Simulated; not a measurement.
# H_P (+2) in a 54-atom cell of BP (F-43m), part 2 of 2

How does the lattice of BP (F-43m) respond to H_P at charge +2, and which states lie at the filling edge? The model is a cell of 54 host atoms with 1 P taken out and 1 H put in.

Plane-wave PAW DFT, r2SCAN; relaxation and single points of a defect supercell at fixed charge in a uniform background.

So far. Step 2 (Geometry, r2SCAN): Among the atoms that came to bonding distance: B29–H10 1.22 Å (from 1.96).

### Step 3. Levels and charges at this geometry

Level of this step: plane-wave PAW DFT, r2SCAN; single point of a charged defect supercell on the structure relaxed with r2SCAN; PAW set soft_1.

This run also reports how far each state near the gap is spread, and the spin density at the nuclei.

Input file qp2_M2.point/input.yaml:

```yaml
crystal:
  checkpoint: "../qp2_M2.relax.run"
  host: checkpoint
total_charge: 2
basis:
  ecutwfc: 500
  xc_grid: 2
hamiltonian:
  xc: r2scan
  pseudopotentials: { kind: paw, paw: { folder: soft_1 } }
kpoints:
  mp_grid: { grid: [2, 2, 2], shift: [0.5, 0.5, 0.5] }
magnetization:
  spin_polarized: true
  initial_magnetization: 2
  spin_locking: { lock_magnetization: hard }
scf:
  occupations: { method: fixed }
  max_iter: 80
output:
  forces: true
  eigenvalues: true
  charged_corrections:
    epsilon: 9.31
    static_epsilon: 9.42
    defect_position: [0.25, 0.583333, 0.583333]
  eigenstates: { localisation: true }
  populations: true
  efg: {}
checkpoint:
  read: "../qp2_M2.relax.run"
  write: "../qp2_M2.point.run"
  compress: false
  write_wavefunctions: false
  write_every: 100000
```

Launch:

```console
dft run input.yaml --threads 4 --pin off --max-ram 7536MiB --backend cpu --events-out ev --progress --plain --runs-dir out
```

Numbers of over 12 decimals in the logs are rounded to 6 here.

The log of the run:

```text
[...]
crystal.checkpoint: the structure is that of <dir>, a `relax` run, at its step 10: its result, under r2scan at a charge of 2 e; 54 atoms read, 0 with a starting moment; crystal.structure_sha256 for this input is
[...]
Crystal: 54 atoms, lattice volume = 630.129 Å³
Basis set: ecut = 500 eV, 16049 PW (Γ), exchange–correlation on 144×144×144 points (8 copies of the dense FFT grid, shifted against one another)
Bands: 160, of which v1, the nominal top of the filled ones, is band 105 counted from 1 (104 counted from 0)
Symmetry: 1 space group operations
[...]
k-points: 4 of 8 (time reversal used)
[...]
Stability of the state it starts from, as read at its close in the collinear treatment: not read, because the mixer in use, unlike msr1, does not test its closes by its own steps (another_mixer); its run was given moments
Starting moments: Σ|m| = 2 μB on 54 of 54 sites; this step starts from the density that it was given
[...]
SCF iter   1: F=—  HF=-24020.207828 eV  |F-HF|=—  |Δ(HF+E_count)|=         —  Δρ=4.30e-7 (↑4.30e-7 ↓4.27e-7)  dr2=4.67e-9  dr2_τ=2.30e-11  dr2_m=2.53e-11  M=2.000 μB ∫|m|=2.166 μB  β_m=1.20  ethr=7.08e-12  ⟨swp⟩=3.6  Hψ=2996  notcnv=0
[...]
SCF iter   2: F=-24020.207828 eV  HF=-24020.207828 eV  |F-HF|=9.17e-10  |Δ(HF+E_count)|=  9.20e-10  Δρ=3.30e-7 (↑3.30e-7 ↓3.26e-7)  dr2=2.86e-9  dr2_τ=1.29e-11  dr2_m=6.94e-12  M=2.000 μB ∫|m|=2.166 μB  ethr=2.23e-12  ⟨swp⟩=2.0  Hψ=1959  notcnv=0
SCF 1 converged in 2 iterations: F = -24020.207828 eV  dr2 = 2.86e-9
[...]
this state was not tested for a lower state beside it, because the mixer in use, unlike msr1, does not test its closes by its own steps (another_mixer; see scf.mixing.algorithm and scf.lower_state_search)
SCF converged after 2 iterations
Magnetization: 2.0000 μB (106.0000 up, 104.0000 down)
Absolute magnetization: 2.1693 μB (∫|ρ↑−ρ↓|, with the PAW one-centre terms)
[...]
Per-site moments (μB) at R_I (Å): [(0.013958, 0.805846), (0.00737585, 0.806399), (0.015855, 0.804271), [... 51 left out ...]
Free energy (F): -24020.207828 eV
[...]
Internal energy: -24020.207828 eV  (E = F + TS)
E sigma→0 (E₀):  -24020.207828 eV
Fermi energy:    8.724286 (↑ 9.015590, ↓ 8.432982) eV
[...]
--- Forces (eV/Å), atoms counted from 1 ---
  atom   1  B     -0.00116969    -0.00064202     0.00130376
  atom   2  P      0.00043749    -0.00127755    -0.00122537
  [... 1 atom left out ...]
  atom   4  P     -0.00090000     0.00172909    -0.00437194
  [... 1 atom left out ...]
  atom   6  P     -0.00141682     0.00116946    -0.00375170
  [... 1 atom left out ...]
  atom   8  P     -0.00290765    -0.00244410    -0.00331998
  [... 1 atom left out ...]
  atom  10  H      0.01039759    -0.01493473     0.00904311
  [... 6 atoms left out ...]
  atom  17  B      0.00115826    -0.00233074     0.00049335
  [... 4 atoms left out ...]
  atom  22  P     -0.00037914     0.00158696    -0.00073773
  [... 6 atoms left out ...]
  atom  29  B     -0.01170392     0.01611571    -0.00945731
  [... 3 atoms left out ...]
  atom  33  B      0.00128151    -0.00157029     0.00317844
  [... 1 atom left out ...]
  atom  35  B      0.00127291    -0.00319892     0.00294678
  [... 10 atoms left out ...]
  atom  46  P     -0.00121090    -0.00015633    -0.00343045
  [... 8 atoms left out ...]
  max |Σ_I F_I| component: 4.56e-3 eV/Å
--- PAW observables at the nuclei: V_zz in 10²¹ V/m², potentials from the cell's mean, atoms counted from 1 ---
  [... 6 lines on atoms farther from the defect left out ...]
  atom   4  P  V_zz =    -1.499118   η = 0.4589   by run symmetry: allowed
            electrostatic potential = -1494.844786 V   contact ρ = 16084.137702 e/Å³   contact ρ_s (e/Å³): all electrons +0.086695, valence +0.081703
  [... 2 lines on atoms farther from the defect left out ...]
  atom   6  P  V_zz =    -0.908469   η = 0.8554   by run symmetry: allowed
[...]
atom   8  P  V_zz =    +1.289728   η = 0.3090   by run symmetry: allowed
[...]
atom  10  H  V_zz =    +1.792108   η = 0.0001   by run symmetry: allowed
[...]
atom  17  B  V_zz =    +2.767393   η = 0.0208   by run symmetry: allowed
[...]
atom  22  P  V_zz =    -0.900954   η = 0.8513   by run symmetry: allowed
[...]
atom  29  B  V_zz =    -0.732029   η = 0.2390   by run symmetry: allowed
[...]
atom  33  B  V_zz =    +2.767792   η = 0.0212   by run symmetry: allowed
[...]
atom  35  B  V_zz =    +2.685694   η = 0.0372   by run symmetry: allowed
[...]
atom  46  P  V_zz =    +1.296476   η = 0.2994   by run symmetry: allowed
[...]
--- Charged-cell corrections in eV (Makov–Payne, q = +2.000 e, ε = 9.310 of the electrons, 9.420 with the ions) ---
[...]
E_corr1          = +1.042146  (monopole, q²α_M/2εL)
  F Makov-Payne    = n/a  (the rows are of the electrons' constant alone; dft place-levels tells what screens the charge)
[...]
--- Band table (eV; the first three rows and the last of 8) ---
[...]
[... further k-points left out ...]
--- Löwdin populations: 54 sites ---
  site symbol       q [e]    m [muB]
     0      B      3.6037     0.0219
     1      P      4.2678     0.0097
  [... 1 atom left out ...]
     3      P      4.2543     0.0189
  [... 1 atom left out ...]
     5      P      4.2551     0.0182
  [... 1 atom left out ...]
     7      P      4.2562    -0.0085
  [... 1 atom left out ...]
     9      H      0.9348    -0.0019
  [... 6 atoms left out ...]
    16      B      3.3835     0.3111
  [... 4 atoms left out ...]
    21      P      4.2551     0.0181
  [... 6 atoms left out ...]
    28      B      3.6100     0.0648
  [... 3 atoms left out ...]
    32      B      3.3834     0.3104
  [... 1 atom left out ...]
    34      B      3.3928     0.3251
  [... 10 atoms left out ...]
    45      P      4.2562    -0.0085
  [... 8 atoms left out ...]
  spilling = 0.008463 (of n_electrons = 210.000000)
```

Elapsed: 65 s, on 4 threads of Arm Neoverse V1, shared host; peak memory 2.9 GiB.

From eigenstates.tsv, first k-point; energies on the run's zero. The participation number counts the atoms that a state is spread over, of 54; bands count from 0.

| spin | band | energy (eV) | occupation | participation | largest share on | share |
| --- | --- | --- | --- | --- | --- | --- |
| down | 98 | 7.276 | 1.00 | 37.6 | P2 | 0.05 |
| down | 99 | 7.414 | 1.00 | 46.1 | P22 | 0.03 |
| down | 100 | 7.605 | 1.00 | 48.1 | B23 | 0.03 |
| down | 101 | 7.686 | 1.00 | 46.2 | B7 | 0.03 |
| down | 102 | 7.688 | 1.00 | 46.6 | B9 | 0.03 |
| down | 103 | 8.433 | 1.00 | 46.6 | B13 | 0.03 |
| down | 104 | 8.530 | 0.00 | 46.1 | B9 | 0.03 |
| down | 105 | 9.641 | 0.00 | 15.1 | B35 | 0.17 |
| down | 106 | 10.505 | 0.00 | 14.5 | B35 | 0.20 |
| down | 107 | 10.723 | 0.00 | 34.6 | B17 | 0.09 |
| down | 108 | 10.868 | 0.00 | 51.6 | P50 | 0.03 |
| up | 100 | 7.526 | 1.00 | 46.9 | B15 | 0.04 |
| up | 101 | 7.589 | 1.00 | 45.3 | B7 | 0.03 |
| up | 102 | 7.633 | 1.00 | 44.7 | B9 | 0.04 |
| up | 103 | 8.279 | 1.00 | 42.7 | B33 | 0.05 |
| up | 104 | 8.380 | 1.00 | 44.8 | B9 | 0.04 |
| up | 105 | 9.016 | 1.00 | 16.5 | B35 | 0.17 |
| up | 106 | 9.807 | 0.00 | 10.1 | B35 | 0.26 |
| up | 107 | 10.168 | 0.00 | 9.3 | B17 | 0.22 |
| up | 108 | 10.841 | 0.00 | 51.6 | P36 | 0.03 |
| up | 109 | 10.863 | 0.00 | 50.4 | B33 | 0.03 |
| up | 110 | 10.912 | 0.00 | 50.6 | P30 | 0.03 |

Under r2SCAN at the first k-point of a 2×2×2 shifted mesh, the highest filled state is spin up, spread over 16 of 54 atoms, and the lowest empty one, 0.49 eV below it, is spin down, spread over 46 of 54 atoms.

Valence electrons by atom (Löwdin), nearest atoms first, with the excess over far atoms of the same element, which can also hold differences between inequivalent host sites (the log counts sites from 0):

| atom | distance from the centre (Å) | electrons | excess |
| --- | --- | --- | --- |
| H10 | 0.75 | 0.935 | - |
| B29 | 1.97 | 3.610 | 0.018 |
| B33 | 2.25 | 3.383 | -0.208 |
| B17 | 2.25 | 3.383 | -0.208 |
| B35 | 2.26 | 3.393 | -0.199 |
| P4 | 3.18 | 4.254 | -0.011 |
| P22 | 3.19 | 4.255 | -0.011 |
| P6 | 3.19 | 4.255 | -0.011 |

The largest moments in the atoms' spheres: B35 0.12, B17 0.11, B33 0.11, B27 0.02, B11 0.02, B9 0.02 μB.

Isotropic hyperfine couplings from the contact spin densities (Fermi contact term with core polarisation, no dipolar part), the largest:

```
atom  isotope  distance from the centre (Å)  contact spin density (e/Å³)  A (MHz)
 B17      11B                          2.25                        0.320     34.0
 B33      11B                          2.25                        0.319     33.9
 B35      11B                          2.26                        0.317     33.7
 B29      11B                          1.97                        0.269     28.5
 H10       1H                          0.75                       0.0708     23.5
 B49      11B                          4.94                        0.164     17.5
 B31      11B                          4.95                        0.160     17.0
 B53      11B                          4.95                        0.160     17.0
 P22      31P                          3.19                        0.100     13.5
  P6      31P                          3.19                        0.100     13.4
```

From the caveats of place-levels on the r2SCAN run of this state at a 2×2×2 shifted mesh, each cut to its opening words:

- charge +2 (2 μB): it parts from the run at its places by a charge that spreads by about 2.1 Å along one vector (1.4 Å or more is wide), by its potential at epsilon 9.31, taken [...]
- charge +2 (2 μB): its alignment with the host at atomic sites is doubtful: the mean over the far sites moves by -0.0911 eV from their farther parts to their nearer, more than [...]
- charge +2 (2 μB): its moments are held at its close (magnetization.spin_locking), by a field of 0.380 eV a Bohr magneton, and its energy and levels are of the state that this [...]
- charge +2 (2 μB): filled levels lie above empty ones at the fixed electron count
- charge +2 (2 μB): flagged: stability check not made

### Step 4. What came out

```
charge                                                                 : +2
total moment                                                           : 2.00 μB, locked in the input
energy over the lowest state of this charge, uncorrected               : 0.74 eV
energy gained in the first finished relaxation of this state as set up : 3.00 eV, from the randomly displaced start
largest displacement from the ideal sites                              : 0.75 Å
neighbours of H10                                                      : B 1.22, B 2.60, B 2.60, P 2.61, B 2.61, P 2.62, P 2.62 Å
move of H10 off its site                                               : 0.75 Å
highest filled state at the first k-point                              : spin up, spread over 16 of 54 atoms
lowest empty state at the first k-point                                : 0.49 eV below it, spin down, spread over 46 of 54 atoms
```

In words: At charge +2 the cell relaxes by 3.00 eV from its start (a figure that depends in part on that start) in its first finished relaxation; after the last one (r2SCAN) atoms stand up to 0.75 Å from the ideal sites; at the first k-point the highest filled state is spread over 16 of 54 atoms and the lowest empty one lies 0.49 eV below it. place-levels (r2SCAN) holds charge +2 at 0 μB (lowest) and 2 μB (0.59 eV over the lowest), and puts (+3/+2) at 0.00 eV (with band filling) (no change of the lowest state) and (+2/+1) at -0.27 eV (with band filling) (no change of the lowest state) above the valence top, with a gap of 1.41 eV. Another run of this charge, with another spin or start, lies 0.74 eV lower under r2SCAN at a 2×2×2 shifted mesh, so this is not the ground state. The energy fell by 3.001 eV from the randomly displaced start; against the sites as typed, H10 ends farthest off, by 0.75 Å, once the mean shift is taken out. H10 ends 0.75 Å from where it was put, so the defect's name tells the start alone. Under r2SCAN the spin or a carrier reads as spread out; as far as it is, those hyperfine couplings shrink as the cell grows and aren't those of a centre alone. What this leaves open: r2SCAN makes the gap too small and tends to spread out bound carriers.

[Logs are printed without paths, hosts, clocks, repeated set-up lines and the standing remarks that a program may print on its own settings, such as how far it seeks lower states.]

[Hosts, paths, dates, database ids (printed as entryN), source tags and the programs' standing remarks are cut or masked in the printed files.]

[A defect's name tells the site on which it was built; relaxed atoms can leave that site.]

[For some hosts the program warned that the k-mesh of the response run may be too coarse for force constants and the static dielectric constant; such warnings are not shown here.]
